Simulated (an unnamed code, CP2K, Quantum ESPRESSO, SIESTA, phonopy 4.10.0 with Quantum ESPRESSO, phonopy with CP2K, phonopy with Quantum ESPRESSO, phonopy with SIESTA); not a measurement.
## PtS2 (P-3m1): bases and programs for finite displacements

Aim: the phonons of PtS2 (P-3m1) from the forces of several programs and bases.

Main program and level: Quantum ESPRESSO 7.5; DFT LDA, plane waves, GBRV ultrasoft pseudopotentials (first level).

## 1. The starting structure

It takes space group P-3m1 (No. 164, trigonal). The conventional cell has a = 3.543 Å, b = 3.543 Å, c = 5.039 Å, α = 90.00°, β = 90.00°, γ = 120.00°. Nearest to Pt lie 6 S at 2.34 Å. S has 3 Pt at 2.34 Å nearest. Farther neighbours and most contacts between anions are not listed.

## 2. A first look

A cheap run with smearing and empty bands tells whether the crystal has a gap, which sets the smearing width and the k meshes later on.

This step: DFT LDA, scalar-relativistic, plane waves, PAW; PAW set soft_1 (unnamed code).

Input file input.yaml:

```yaml
crystal:
  lattice:
    - [3.5432, 0.0, 0.0]
    - [-1.7716, 3.06850121, 0.0]
    - [0.0, 0.0, 5.0388]
  atoms:
    - { symbol: Pt, position: [0.0, 0.0, 0.0] }
    - { symbol: S, position: [0.33333333, 0.66666667, 0.227] }
    - { symbol: S, position: [0.66666667, 0.33333333, 0.773] }
kpoints:
  mp_grid: { grid: [6, 6, 4] }
hamiltonian:
  xc: lda
  pseudopotentials: { kind: paw, paw: { folder: soft_1 }, xc_functional: pbe }
scf:
  occupations: { method: gaussian, width: 0.1 }
output:
  forces: true
  stress: true
  eigenvalues: true
```

Launch:

```bash
> dft run input.yaml --threads 4 --pin off --max-ram 17408MiB --backend cpu --events-out ev --progress --plain --runs-dir out
```

Numbers of over 12 decimals in the logs are rounded to 6 here.

The log of the run:

```text
Engine: dft, x86_64-unknown-linux-gnu
Pseudopotentials: kind: paw
Pseudopotential: Pt, paw, valence charge 18, recommended cutoff 420 eV (normal), soft_1/Pt.paw
Pseudopotential: S, paw, valence charge 6, recommended cutoff 420 eV (normal), soft_1/S.paw
Functional definition: SPW92
  exchange = slater_x
  correlation = pw_c
Crystal: 3 atoms, lattice volume = 54.783 Å³
Basis set: ecut = 420 eV, 1043 PW (Γ)
Bands: 19, of which v1, the nominal top of the filled ones, is band 15 counted from 1 (14 counted from 0)
Symmetry: 12 space group operations
Space group: P-3m1 (ITA 164), of the structure as read, at distance tolerance 3.8e-5 Å
k-points: 24 of 144
Non-local potential: Pt, projectors of the file, l = 0: 3, l = 1: 2, l = 2: 2, l = 3: 1
Non-local potential: S, projectors of the file, l = 0: 2, l = 1: 2, l = 2: 1
PAW form: soft (Blöchl's): semilocal exchange-correlation on the pseudo side does not see the compensation charge
[...]
E_core_change = 0.770303  (= ΣΔE_core)
  E_smearing   = -0.000000  (= −TS)
  E_closure    = 0.000000  (closes the sum)
  Σ components = -13986.583886   (vs F -13986.583886, Δ=0.00e0)
--- Forces (eV/Å), atoms counted from 1 ---
  atom   1  Pt     0.00000000     0.00000000     0.00000000
  atom   2  S      0.00000000    -0.00000000     0.80862721
  atom   3  S     -0.00000000     0.00000000    -0.80862721
  max |Σ_I F_I| component: 1.05e-30 eV/Å
--- Stress (GPa, compression-positive) ---
        3.728173      -0.000000      -0.000000
       -0.000000       3.728173       0.000000
       -0.000000       0.000000       3.442582
  P = ⅓ Tr σ = 3.6330 GPa (36.330 kbar)
--- Band table (eV; the first three rows and the last of 24) ---
  k-point 0: bands = [... 11 lower, 8.9123, 9.5869, 9.5869, 10.5921, 13.1457, 13.1457, 15.3382, 16.1957]
  k-point 1: bands = [... 11 lower, 8.6577, 9.4904, 9.4904, 10.1252, 13.3789, 13.3789, 15.5475, 17.0839]
  k-point 2: bands = [... 11 lower, 8.1557, 9.3989, 9.3989, 9.8200, 13.6278, 13.6278, 16.0263, 17.8508]
  k-point 23: bands = [... 11 lower, 7.1016, 7.1500, 8.8297, 8.8297, 12.9002, 12.9002, 17.8540, 18.3591]
[key lines of the parts left out:]
SCF converged after 7 iterations
Free energy (F): -13986.583886 eV
Fermi energy:    11.141044 eV
```

It took 0.41 s on 4 threads of AMD EPYC 9R14 (Zen 4), shared host; peak memory 0.36 GiB.

Numbers from this step:

* pressure: 3.633 GPa
* gap on the k-mesh: 0.8509 eV
* volume per atom: 18.26 Å³

A gap of 0.85 eV opens on this mesh, so the crystal is taken as an insulator; the start stands at 3.6 GPa.

## 3. Relaxing the cell, Quantum ESPRESSO LDA

A level has its own equilibrium cell, which is sought here; levels that aren't relaxed below take the first one's cell. Plane waves with GBRV ultrasoft potentials: the basis doesn't move with the atoms and converges with the cutoff.

This step: DFT LDA, plane waves, GBRV ultrasoft pseudopotentials (Quantum ESPRESSO 7.5).

Input file relax.py:

```python
import os
import numpy as np
from ase.io import read, write
from ase.calculators.espresso import Espresso, EspressoProfile
from ase.constraints import FixSymmetry
from ase.optimize import BFGS
from ase.filters import FrechetCellFilter

def calculator(label):
    return Espresso(profile=EspressoProfile(command='mpirun -n 4 pw.x -nk 4', pseudo_dir=os.path.abspath('pseudo')), directory=label,
                    pseudopotentials={'Pt': 'Pt.upf', 'S': 'S.upf'}, kpts=(10, 10, 6),
                    input_data=dict(ecutwfc=54.0, ecutrho=324.0, occupations='smearing', smearing='gaussian', degauss=0.002, conv_thr=1e-10,
                                    mixing_beta=0.7, electron_maxstep=200, tprnfor=True, tstress=True))

atoms = read('POSCAR')
atoms.set_constraint(FixSymmetry(atoms, symprec=1e-3))
atoms.calc = calculator('relax')
opt = BFGS(FrechetCellFilter(atoms), trajectory='relax.traj')
if not opt.run(fmax=0.002, steps=80):
    raise RuntimeError('relaxation not converged')
print('cell', atoms.cell.cellpar().round(4), 'volume per atom', round(atoms.get_volume() / len(atoms), 4))
```

Input file POSCAR:

```
Pt S 
 1.0000000000000000
     3.5432000000000001    0.0000000000000000    0.0000000000000000
    -1.7716000000000001    3.0685012100000000    0.0000000000000000
     0.0000000000000000    0.0000000000000000    5.0388000000000002
 Pt  S  
   1   2
Direct
  0.0000000000000000  0.0000000000000000  0.0000000000000000
  0.3333333299999999  0.6666666699999999  0.2270000000000000
  0.6666666700000000  0.3333333299999999  0.7730000000000000
```

Launch:

```bash
> python relax.py
```

The log of the run:

```text
[banners, grids, parts of the stress and lines that vanish by symmetry left out]
[clock times left out]
Step          Energy          fmax
BFGS:    0    -3524.929722        0.809924
BFGS:    1    -3524.950639        0.565555
BFGS:    2    -3524.967411        0.178126
BFGS:    3    -3524.969574        0.197792
[...]
BFGS:   13    -3525.025303        0.009956
BFGS:   14    -3525.025309        0.000927
cell [  3.5611   3.5611   4.5231  90.      90.     120.    ] volume per atom 16.5581
```

Step by step:

| step | energy less that of the first step (eV) | largest force (eV/Å) | volume (Å³) |
| --- | --- | --- | --- |
| 1 | 0.0000 | 0.8099 | 54.78 |
| 2 | -0.0209 | 0.5646 | 55.09 |
| 3 | -0.0377 | 0.1507 | 55.51 |
| 4 | -0.0399 | 0.0953 | 55.43 |
| 5 | -0.0480 | 0.0712 | 54.70 |
| 6 | -0.0517 | 0.0862 | 54.04 |
| 7 | -0.0538 | 0.0303 | 53.50 |
| 8 | -0.0554 | 0.0266 | 53.18 |
| 9 | -0.0592 | 0.1263 | 52.55 |
| 10 | -0.0673 | 0.2554 | 51.35 |
| 11 | -0.0788 | 0.3443 | 49.66 |
| 12 | -0.0884 | 0.2738 | 49.35 |
| 13 | -0.0952 | 0.0683 | 49.67 |
| 14 | -0.0956 | 0.0111 | 49.71 |
| 15 | -0.0956 | 0.0010 | 49.67 |

| conventional cell, symmetrised | before | after | change |
| --- | --- | --- | --- |
| a (Å) | 3.543 | 3.561 | +0.5 % |
| b (Å) | 3.543 | 3.561 | +0.5 % |
| c (Å) | 5.039 | 4.523 | -10.2 % |
| volume (Å³/atom) | 18.26 | 16.56 | -9.3 % |

The atoms that moved most (Å, as changes of fractional coordinates times the final cell):

| atom | dx | dy | dz | length |
| --- | --- | --- | --- | --- |
| S3 | 0.000 | 0.000 | -0.161 | 0.161 |
| S2 | 0.000 | 0.000 | 0.161 | 0.161 |

Final coordinates:

```cif
data_structure
_symmetry_space_group_name_H-M 'P 1'
_symmetry_Int_Tables_number 1
_cell_length_a 3.5611
_cell_length_b 3.5611
_cell_length_c 4.5231
_cell_angle_alpha 90.000
_cell_angle_beta 90.000
_cell_angle_gamma 120.000
_cell_volume 49.67
loop_
_atom_site_label
_atom_site_type_symbol
_atom_site_fract_x
_atom_site_fract_y
_atom_site_fract_z
_atom_site_occupancy
Pt1 Pt 0.00000 0.00000 0.00000 1
S2 S 0.33333 0.66667 0.26255 1
S3 S 0.66667 0.33333 0.73745 1
```

Numbers from this step:

```
volume per atom : 16.56 Å³
```

The cutoff is raised for this step, since the stress converges more slowly than the forces and a low one would shrink the cell.

## 4. Forces on displaced supercells, Quantum ESPRESSO LDA (own cell)

Moving one atom of a 2×2×2 supercell by 0.01 Å and reading all forces gives a row of force constants; symmetry keeps the number of cells small.

Input file forces.py:

```python
import os
import numpy as np
from ase.io import read, write
from ase.calculators.espresso import Espresso, EspressoProfile
from glob import glob

def calculator(label):
    return Espresso(profile=EspressoProfile(command='mpirun -n 4 pw.x -nk 4', pseudo_dir=os.path.abspath('pseudo')), directory=label,
                    pseudopotentials={'Pt': 'Pt.upf', 'S': 'S.upf'}, kpts=(5, 5, 3),
                    input_data=dict(ecutwfc=40.0, ecutrho=240.0, occupations='smearing', smearing='gaussian', degauss=0.002, conv_thr=1e-10,
                                    mixing_beta=0.7, electron_maxstep=200, tprnfor=True, tstress=False))

forces = []
for name in sorted(glob('POSCAR-*')):
    atoms = read(name, format='vasp')
    atoms.calc = calculator(name.replace('POSCAR', 'disp'))
    forces.append(atoms.get_forces())
    print(name, 'energy', round(atoms.get_potential_energy(), 6), 'eV  largest force', round(float(abs(forces[-1]).max()), 5), 'eV/A', flush=True)
np.save('forces.npy', np.array(forces))
```

Input file POSCAR:

```
Pt S 
 1.0000000000000000
     3.5610724712952071    0.0000000000000000    0.0000000000000000
    -1.7805362106476039    3.0839792392928365    0.0000000000000000
     0.0000000000000000    0.0000000000000000    4.5231437999999997
 Pt  S  
   1   2
Direct
  0.0000000000000000  0.0000000000000000  0.0000000000000000
  0.3333333333333333  0.6666666666666665  0.2625472000000000
  0.6666666666666666  0.3333333333333333  0.7374528000000000
```

Input file displace.py:

```python
import phonopy
from phonopy.interface.calculator import read_crystal_structure, write_supercells_with_displacements

cell, info = read_crystal_structure('POSCAR', interface_mode='vasp')
ph = phonopy.Phonopy(cell, supercell_matrix=[2, 2, 2], primitive_matrix='P')
ph.generate_displacements(distance=0.01)
write_supercells_with_displacements('vasp', ph.supercell, ph.supercells_with_displacements)
ph.save('phonopy_disp.yaml')
print(len(ph.supercells_with_displacements), 'displaced supercells of', len(ph.supercell), 'atoms')
```

Launch:

```bash
> python displace.py
> python forces.py
```

The log of the run:

```text
POSCAR-001 energy -28200.02962 eV  largest force 0.14799 eV/A
POSCAR-002 energy -28200.03005 eV  largest force 0.08346 eV/A
POSCAR-003 energy -28200.030043 eV  largest force 0.08427 eV/A
```

The largest force components lie between 0.083 and 0.15 eV/Å. The forces are taken at 40 Ry, well under the cutoff of the relaxation, so they carry a larger basis error.

## 5. From forces to phonons, Quantum ESPRESSO LDA (own cell)

Forces over shifts give the constants, symmetry fills in the rest, and the drift of the forces is removed so that the acoustic modes vanish at Γ. Only wavevectors that fit the supercell are exact.

Input file phonons.py:

```python
import numpy as np
import phonopy

ph = phonopy.load('phonopy_disp.yaml', produce_fc=False, is_nac=False)
f = np.load('forces.npy')
ph.forces = f - f.mean(axis=1, keepdims=True)
ph.produce_force_constants()
ph.symmetrize_force_constants()
ph.run_mesh([2, 2, 2], is_gamma_center=True)
for q, w, x in zip(ph.mesh.qpoints, ph.mesh.weights, ph.mesh.frequencies):
    print('q', np.round(q, 4), 'weight', w, 'THz', np.round(x, 3))
ph.run_mesh([15, 15, 15], is_gamma_center=True)
ph.run_thermal_properties(temperatures=[100, 300], cutoff_frequency=0.05)
for t, F, S, C in zip(*ph.thermal_properties.thermal_properties):
    print(f'T {t:.0f} K  F {F:.3f} kJ/mol  S {S:.3f} J/K/mol  Cv {C:.3f} J/K/mol')
```

Launch:

```bash
> python phonons.py
```

The log of the run:

```text
q [0. 0. 0.] weight 1 THz [-0.     0.     0.     8.903  8.903  9.349  9.349  9.721 10.177]
q [-0.5  0.   0. ] weight 3 THz [ 3.728  4.061  5.625  7.581  8.527  9.78  10.194 10.769 10.95 ]
q [ 0.   0.  -0.5] weight 1 THz [ 1.581  1.581  1.738  8.94   8.94  10.032 10.185 10.698 10.698]
q [-0.5  0.  -0.5] weight 3 THz [ 3.524  3.845  5.686  7.993  8.339  9.591  9.599 10.818 10.901]
T 100 K  F 13.077 kJ/mol  S 18.607 J/K/mol  Cv 30.082 J/K/mol
T 300 K  F 3.528 kJ/mol  S 73.430 J/K/mol  Cv 65.201 J/K/mol
```

Worked out from the results:

```yaml
share_of_modes_beyond_3i_cm_minus1_on_the_dense_interpolated_mesh: 0
mean_frequency: 255.1 cm⁻¹
debye_temperature_second_moment: 509 K
logarithmic_mean_frequency: 227.4 cm⁻¹
lowest_frequency_on_the_path: 0 cm⁻¹
highest_optical_zone_centre_mode_no_lo_to_term: 339.5 cm⁻¹
lowest_optical_zone_centre_mode: 297.0 cm⁻¹
lowest_mode_on_the_q_mesh_acoustic_ones_at_the_zone_centre_apart: 52.74 cm⁻¹
zero_point_energy_per_atom: 47.45 meV
heat_capacity_at_300_k: 21.74 J/(mol atoms K)
vibrational_entropy_at_300_k: 24.49 J/(mol atoms K)
```

No LO-TO term; unit eigenvectors of the mass-weighted matrix. The modes at Γ (shares of kinetic energy by element, %):

| mode | frequency (cm⁻¹) | Pt % | S % |
| --- | --- | --- | --- |
| 1 | 0.0 | 75 | 25 |
| 2 | 0.0 | 75 | 25 |
| 3 | 0.0 | 75 | 25 |
| 4 | 297.0 | 0 | 100 |
| 5 | 297.0 | 0 | 100 |
| 6 | 311.8 | 25 | 75 |
| 7 | 311.8 | 25 | 75 |
| 8 | 324.3 | 25 | 75 |
| 9 | 339.5 | 0 | 100 |

Displacements in mode 4 (297.0 cm⁻¹), the largest set to 1:
```
Pt1  0.00  0.00  0.00
S2  -0.25 -1.00  0.00
S3   0.25  1.00  0.00
```

Displacements in mode 8 (324.3 cm⁻¹), the largest set to 1:
```
Pt1  0.00  0.00 -0.33
S2   0.00  0.00  1.00
S3   0.00  0.00  1.00
```

Frequencies (cm⁻¹) at each irreducible wavevector; negative means imaginary. Frequencies by wavevector:

| q (fractions) | star | mode 1 | mode 2 | mode 3 | mode 4 | mode 5 | mode 6 | mode 7 | mode 8 | mode 9 |
| --- | --- | --- | --- | --- | --- | --- | --- | --- | --- | --- |
| 0 0 0 | 1 | 0 | 0 | 0 | 297 | 297 | 311.8 | 311.8 | 324.3 | 339.5 |
| -0.5 0 0 | 3 | 124.3 | 135.5 | 187.6 | 252.9 | 284.4 | 326.2 | 340 | 359.2 | 365.3 |
| 0 0 -0.5 | 1 | 52.74 | 52.74 | 57.99 | 298.2 | 298.2 | 334.6 | 339.8 | 356.8 | 356.8 |
| -0.5 0 -0.5 | 3 | 117.5 | 128.2 | 189.7 | 266.6 | 278.1 | 319.9 | 320.2 | 360.9 | 363.6 |

Phonopy, no LO-TO term. Phonon branches along the path, in cm⁻¹:

| point | branch 1 | branch 2 | branch 3 | branch 4 | branch 5 | branch 6 | branch 7 | branch 8 | branch 9 |
| --- | --- | --- | --- | --- | --- | --- | --- | --- | --- |
| Γ | 0 | 0 | 0 | 297 | 297 | 312 | 312 | 324 | 340 |
| halfway | 70 | 92 | 132 | 290 | 292 | 315 | 332 | 341 | 344 |
| M | 124 | 136 | 188 | 253 | 284 | 326 | 340 | 359 | 365 |
| halfway | 124 | 150 | 184 | 262 | 292 | 320 | 340 | 358 | 365 |
| K | 126 | 172 | 172 | 282 | 282 | 318 | 349 | 349 | 365 |
| halfway | 80 | 109 | 144 | 284 | 302 | 310 | 330 | 348 | 348 |
| Γ | 0 | 0 | 0 | 297 | 297 | 312 | 312 | 324 | 340 |
| halfway | 39 | 39 | 41 | 293 | 293 | 329 | 339 | 339 | 340 |
| A | 53 | 53 | 58 | 298 | 298 | 335 | 340 | 357 | 357 |
| halfway | 76 | 92 | 133 | 292 | 311 | 320 | 337 | 339 | 361 |
| L | 118 | 128 | 190 | 267 | 278 | 320 | 320 | 361 | 364 |
| halfway | 122 | 147 | 186 | 268 | 283 | 318 | 326 | 355 | 356 |
| H | 129 | 174 | 174 | 275 | 275 | 324 | 333 | 346 | 346 |
| halfway | 82 | 109 | 143 | 293 | 305 | 322 | 329 | 346 | 358 |
| A | 53 | 53 | 58 | 298 | 298 | 335 | 340 | 357 | 357 |
| jump to L | 118 | 128 | 190 | 267 | 278 | 320 | 320 | 361 | 364 |
| halfway | 121 | 132 | 189 | 260 | 279 | 324 | 345 | 350 | 361 |
| M | 124 | 136 | 188 | 253 | 284 | 326 | 340 | 359 | 365 |
| jump to H | 129 | 174 | 174 | 275 | 275 | 324 | 333 | 346 | 346 |
| halfway | 128 | 173 | 173 | 279 | 279 | 318 | 347 | 347 | 352 |
| K | 126 | 172 | 172 | 282 | 282 | 318 | 349 | 349 | 365 |

The phonon branches as a text plot (rows in cm⁻¹):

```
    358 |     ***********        ************   ************  ***
    343 |***** ********  *********** **      *** ******  ********
    327 |**********    ************** ***********************
    312 |****      ***********      **    ***     ***        ****
    297 |****     **  ******************         ******
    282 |    *****  **  *              **********      **********
    266 |     **  **  **                 ***** *       ***
    251 |       **                                        **
    236 |
    221 |
    206 |
    190 |       ***                      ****          *****
    175 |     **   *****                *    ****           *****
    160 |          * ** *              *    ** * *
    145 |    *   **    *              *    *    * *
    129 |   * ********  **              *** **** * *   **********
    114 |     **      *              * *****    * *    ***
     99 |  ***         ****           **         * *
     84 |    *             *        ***           * *
     69 |  **            **        ***             ***
     53 | *               **    *****               ***
     38 | **               *   **
     23 |**                 * *
      8 |*                  **
         Γ      M   K        Γ    A      L    H      A|L  M|H   K
```

The phonon density of states has structure finer than the step of the table below, so its rows give means over 20 cm⁻¹, whole bins alone (the curve runs from -10 to 386 cm⁻¹). Peaks (cm⁻¹: height): Pt 89.7: 0.0180, 119.6: 0.0384, 179.4: 0.0287, 318.9: 0.0124; S 289.0: 0.0596, 318.9: 0.0781, 333.9: 0.0727, 356.3: 0.0990.

Phonopy on the run's constants, 19x19x13 mesh, Gaussian sigma 2.8 cm-1. Table of phonon density of states by wavenumber; means over each step; values in 1/cm⁻¹/cell:

| wavenumber (cm⁻¹) | Pt | S |
| --- | --- | --- |
| 0 | 3.8e-5 | 1.2e-5 |
| 20 | 7.2e-4 | 2.3e-4 |
| 40 | 0.00322 | 9.9e-4 |
| 60 | 0.00957 | 0.00271 |
| 80 | 0.0123 | 0.00322 |
| 100 | 0.0176 | 0.00394 |
| 120 | 0.0300 | 0.00504 |
| 140 | 0.0177 | 0.00234 |
| 160 | 0.0151 | 0.00151 |
| 180 | 0.0217 | 0.00126 |
| 200 | 9.0e-4 | 2.9e-5 |
| 220 | 0 | 0 |
| 240 | 2.0e-7 | 5.6e-5 |
| 260 | 3.3e-4 | 0.0135 |
| 280 | 0.00172 | 0.0420 |
| 300 | 0.00230 | 0.0377 |
| 320 | 0.00864 | 0.0584 |
| 340 | 0.00506 | 0.0665 |
| 360 | 0.00318 | 0.0604 |

Harmonic thermodynamic functions per atom, summed by phonopy over a mesh off the zone centre; melting is ignored. Thermodynamic functions:

| T (K) | F_vib (meV/atom) | S (J/mol-atom/K) | C_V (J/mol-atom/K) |
| --- | --- | --- | --- |
| 0 | 47.45 | 0 | 0 |
| 50 | 47.18 | 1.756 | 3.655 |
| 100 | 45.17 | 6.21 | 10.03 |
| 200 | 33.45 | 16.25 | 18.59 |
| 300 | 12.16 | 24.49 | 21.74 |
| 400 | -16.69 | 30.94 | 23.05 |
| 500 | -51.55 | 36.16 | 23.7 |
| 600 | -91.36 | 40.52 | 24.07 |
| 700 | -135.3 | 44.25 | 24.3 |
| 800 | -182.9 | 47.51 | 24.45 |
| 900 | -233.7 | 50.39 | 24.55 |
| 1000 | -287.3 | 52.98 | 24.62 |

The lowest mode on the 2×2×2 mesh, acoustic ones at Γ apart, lies at 53 cm⁻¹.

[end of part 1 of 3]

[Host names and launcher messages were left out of these logs when they were recorded.]

[Logs are printed without paths, hosts, clocks, repeated set-up lines and the standing remarks that a program may print on its own settings, such as how far it seeks lower states.]

[Hosts, paths, dates, database ids (printed as entryN), source tags and the programs' standing remarks are cut or masked in the printed files.]
